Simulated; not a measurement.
# Optical spectrum of VSe2 (model structure), level by level, part 2 of 2

Settings are changed, step by step, from a base run on VSe2 (model structure). The cell was made here by substitution or stacking, whether or not such a phase is known.

DFT, PBE, plane-wave PAW, default files, scalar-relativistic, independent-particle optical response without local fields.

So far. Step 4 (Spin-orbit coupling): The static polarisability goes from 11.0 to 11.1 Å, the least direct gap goes from 0.678 to 0.629 eV, the onset goes from 0.678 to 0.629 eV and the strongest peak goes from 3.13 to 3.01 eV, at 7.4 times the base run's time. Step 6 (Functional PBEsol): The static polarisability goes from 11.0 to 11.6 Å, the least direct gap goes from 0.678 to 0.692 eV, the onset goes from 0.678 to 0.692 eV and the strongest peak goes from 3.13 to 3.12 eV, at about the same cost.

## (7) Functional r2SCAN

r2SCAN is a meta-GGA; through the kinetic-energy density it tends to open gaps somewhat over a GGA.

This step: DFT, r2SCAN, plane-wave PAW, default files, scalar-relativistic, independent-particle optical response without local fields.

input.yaml

```yaml
crystal:
  lattice:
    - [3.3394796268, 0.0, 0.0]
    - [-1.6697398134, 2.8920741922, 0.0]
    - [0.0, 0.0, 18.2]
  atoms:
    - { symbol: Se, position: [0.3333333333, 0.6666666667, 0.5878237791] }
    - { symbol: Se, position: [0.3333333333, 0.6666666667, 0.4121762209] }
    - { symbol: V, position: [0.0, 0.0, 0.5], spin: 2.0 }
magnetization:
  spin_polarized: true
kpoints:
  mp_grid: { grid: [9, 9, 1] }
scf:
  occupations: { method: gaussian, width: 0.02 }
hamiltonian:
  xc: r2scan
  pseudopotentials: { kind: paw }
output:
  optics:
    e_range: [0, 12]
    de: 0.05
    sigma: 0.1
    nscf_kmesh: { grid: [18, 18, 1] }
    bands: { spectra_wanted_up_to: 12 }
```

Launch:

```console
dft run input.yaml --threads 4 --pin off --max-ram 8192MiB --backend cpu --events-out ev --progress --plain --runs-dir out
```

Numbers of over 12 decimals in the logs are rounded to 6 here.

The program printed:

```text
[...]
Crystal: 3 atoms, lattice volume = 175.776 Å³
Basis set: ecut = 500 eV, 4399 PW (Γ), exchange–correlation on 100×100×540 points (64 copies of the dense FFT grid, shifted against one another)
Bands: 29, of which v1, the nominal top of the filled ones, is band 23 counted from 1 (22 counted from 0)
[...]
k-points: 12 of 81 (time reversal used)
[...]
SCF 1 converged in 21 iterations: F = -13875.797404 eV  dr2 = 6.78e-12
[...]
SCF converged after 21 iterations
Magnetization: 1.0000 μB (23.0000 up, 22.0000 down)
[...]
Free energy (F): -13875.797404 eV
[...]
Fermi energy:    -0.124139 eV
[...]
(head of the table of spectra)
# eps_inf(xx yy zz) = 7.258070 7.258070 3.764823
# eps_inf_bands = all
# eps_inf_summed_bands(xx yy zz) = 7.226250 7.226250 3.734779
# eps_inf_completed(xx yy zz) = 7.258070 7.258070 3.764823
# k_sum = mesh_cells
# eps2_relative_error = 0.0010
# eps_inf_relative_error = 0.0039
# f_sum_n_eff(xx yy zz) = 19.103938 19.103938 19.271770 of n_electrons = 45.000000
# f_sum_n_eff_momentum_only(xx yy zz) = 14.968212 14.968212 15.012628
# n_bands = 50
# n_bands_set_by = photon_energy
# valid_up_to_ev = 15.684211
# evaluated_top_ev = 87.850000
# all_electron_strengths = true
# band_completion = completed
# lanczos_steps = 9
# wanted_up_to_ev = 12.000000
# change_inside_cells = 0.0009 (estimated)
```

The job ended after 64 s (4 threads of Intel Xeon Platinum 8488C (Sapphire Rapids), shared host; peak memory 2.1 GiB; 4.2 min of CPU time).

Read-outs, printed or worked out from the files:

* magnetization: 1 μB
* absolute magnetization: 1.592 μB
* site moments: -0.1046, -0.1046, 1.072 μB
* static polarisability along x: 9.064 Å
* onset (0.5 % absorbance, or the direct gap if higher): 0.6443 eV
* strongest absorbance peak: 3.363 eV
* peak absorbance: 18.64 %
* least direct gap on the mesh: 0.6443 eV
* bands summed: 50
* spectra valid up to: 15.68 eV
* program's estimate of the k-sum error in Im epsilon: 0.1 %
* electrons in the f-sum: 19.10

The absorbance of the free sheet has structure finer than the step of the table below, so its rows give means over 0.5 eV, whole bins alone (the curve runs from 0 to 12 eV). Peaks (eV: height): base run 1.85: 9.25, 3.15: 19.7, 4.95: 14.9, 9.05: 17.9; functional r2SCAN 2.00: 9.05, 3.35: 18.6, 9.85: 18.1.

The runs together. Absorbance of the free sheet against photon energy; means over each step:

```csv
photon energy (eV),base run (%),functional r2SCAN (%)
0.5,0.334,0.435
1.0,5.47,2.15
1.5,6.01,6.21
2.0,7.20,8.13
2.5,8.84,7.07
3.0,17.6,12.5
3.5,17.3,17.5
4.0,14.7,15.9
4.5,12.7,14.9
5.0,12.4,13.0
5.5,6.83,8.24
6.0,3.67,6.49
6.5,2.88,3.43
7.0,2.70,2.23
7.5,3.78,2.77
8.0,7.12,2.31
8.5,11.4,5.49
9.0,16.8,10.3
9.5,14.4,15.0
10.0,13.7,16.5
10.5,13.8,14.5
11.0,9.21,14.3
11.5,9.35,12.6
```

The static polarisability goes from 11.0 to 9.06 Å, the least direct gap goes from 0.678 to 0.644 eV, the onset goes from 0.678 to 0.644 eV and the strongest peak goes from 3.13 to 3.36 eV, at 1.9 times the base run's time.

## (8) Settings drawn wide

A setting or two is moved away from the usual value to see whether the spectrum cares.

This step: DFT, PBE, plane-wave PAW, default files, scalar-relativistic, independent-particle optical response without local fields.

input.yaml: that of step 7 with these lines changed.

```diff
@@ -15,4 +15,5 @@
   occupations: { method: gaussian, width: 0.02 }
+  n_extra_bands: 32
 hamiltonian:
-  xc: r2scan
+  xc: pbe
   pseudopotentials: { kind: paw }
@@ -25 +26,3 @@
     bands: { spectra_wanted_up_to: 12 }
+basis:
+  ecutrho_ratio: 12
```

The program printed:

```text
[...]
Crystal: 3 atoms, lattice volume = 175.776 Å³
Basis set: ecut = 420 eV, 3493 PW (Γ)
Bands: 55, of which v1, the nominal top of the filled ones, is band 23 counted from 1 (22 counted from 0)
[...]
k-points: 12 of 81 (time reversal used)
[...]
SCF 1 converged in 14 iterations: F = -13852.704472 eV  dr2 = 2.19e-12
[...]
SCF converged after 14 iterations
Magnetization: 1.0000 μB (23.0000 up, 22.0000 down)
[...]
Free energy (F): -13852.704472 eV
[...]
Fermi energy:    0.005540 eV
[...]
(head of the table of spectra)
# eps_inf(xx yy zz) = 8.579748 8.579748 4.113487
# eps_inf_bands = all
# eps_inf_summed_bands(xx yy zz) = 8.552519 8.552519 4.087904
# eps_inf_completed(xx yy zz) = 8.579748 8.579748 4.113487
# k_sum = mesh_cells
# eps2_relative_error = 0.0011
# eps_inf_relative_error = 0.0038
# f_sum_n_eff(xx yy zz) = 18.632374 18.632374 18.774646 of n_electrons = 45.000000
# f_sum_n_eff_momentum_only(xx yy zz) = 16.053227 16.053227 16.109834
# n_bands = 55
# valid_up_to_ev = 17.679546
# evaluated_top_ev = 86.950000
# all_electron_strengths = true
# band_completion = completed
# lanczos_steps = 7
# wanted_up_to_ev = 12.000000
# change_inside_cells = 0.0003 (estimated)
```

It took 38 s on 4 threads; peak memory 1.6 GiB; 2.3 min of CPU time.

Numbers from this step:

* absolute magnetization: 1.315 μB
* site moments: -0.05568, -0.05568, 0.9266 μB
* static polarisability along x: 10.98 Å
* onset (0.5 % absorbance, or the direct gap if higher): 0.6784 eV
* strongest absorbance peak: 3.128 eV
* peak absorbance: 19.76 %
* least direct gap on the mesh: 0.6784 eV
* bands summed: 55
* spectra valid up to: 17.68 eV
* program's estimate of the k-sum error in Im epsilon: 0.11 %
* electrons in the f-sum: 18.63

The absorbance of the free sheet has structure finer than the step of the table below, so its rows give means over 0.5 eV, whole bins alone (the curve runs from 0 to 12 eV). Peaks (eV: height): base run 1.85: 9.25, 3.15: 19.7, 4.95: 14.9, 9.05: 17.9; settings drawn wide 1.85: 9.25, 3.15: 19.7, 4.95: 14.9, 9.05: 17.8.

The runs together. Absorbance of the free sheet against photon energy; means over each step:

```csv
photon energy (eV),base run (%),settings drawn wide (%)
0.5,0.334,0.334
1.0,5.47,5.47
1.5,6.01,6.01
2.0,7.20,7.20
2.5,8.84,8.84
3.0,17.6,17.6
3.5,17.3,17.3
4.0,14.7,14.7
4.5,12.7,12.7
5.0,12.4,12.4
5.5,6.83,6.83
6.0,3.67,3.67
6.5,2.88,2.88
7.0,2.70,2.68
7.5,3.78,3.80
8.0,7.12,7.14
8.5,11.4,11.4
9.0,16.8,16.7
9.5,14.4,14.4
10.0,13.7,13.7
10.5,13.8,13.8
11.0,9.21,9.21
11.5,9.35,9.33
```

The static polarisability stays at 11.0 Å, the least direct gap stays at 0.678 eV, the onset stays at 0.678 eV and the strongest peak stays at 3.13 eV, at about the same cost.

## (9) The ladder

Missteps, static runs and runs along another axis are left out of this table.

Times are for 4 threads of Intel Xeon Platinum 8488C (Sapphire Rapids), shared host. The series side by side:

```csv
no.,run,static polarisability along x (Å),strongest absorbance peak (eV),"onset (0.5 % absorbance, or the direct gap if higher) (eV)",time,memory (GiB)
1,spectrum,10.98,3.128,0.6784,33 s,1.6
2,spin-orbit coupling,11.06,3.010,0.6290,4.1 min,3.4
3,functional PBEsol,11.55,3.122,0.6924,33 s,1.6
4,functional r2SCAN,9.064,3.363,0.6443,64 s,2.1
5,settings drawn wide,10.98,3.128,0.6784,38 s,1.6
```

## (10) Outcome

```json
{"static polarisability along x": "11.0 Å", "onset (0.5 % absorbance, or the direct gap if higher)": "0.678 eV", "strongest absorbance peak": "3.13 eV", "peak absorbance": "19.8 %"}
```

In words: The static polarisability, missteps apart, moves most in “functional r2SCAN” (-17 %) and “functional PBEsol” (+5 %). It changes by under 1 % in “spin-orbit coupling” and “settings drawn wide”. Lines 0.1 eV wide carry a tail of absorption under the direct gap, past the threshold already at 0.63 eV. Across the runs of step 9 the static polarisability along x runs from 9.06 Å (functional r2SCAN) to 11.6 Å (functional PBEsol), while the wall time spans a factor of 7.4. Excitons and phonon-assisted transitions are missing, and so are local fields; PBE gaps are as a rule too small, which pulls the onset down and the polarisability up. In the base run ε includes the program's bounded estimate of what the bands above those summed add. The magnetic state comes from one start and need not be the lowest. In the base run the cell is 18.2 Å high, and the in-plane polarisability is (ε − 1) times that height over 4π; a run in another cell uses its own height.

[Logs are printed without paths, hosts, clocks, repeated set-up lines and the standing remarks that a program may print on its own settings, such as how far it seeks lower states.]

[Hosts, paths, dates, database ids (printed as entryN), source tags and the programs' standing remarks are cut or masked in the printed files.]
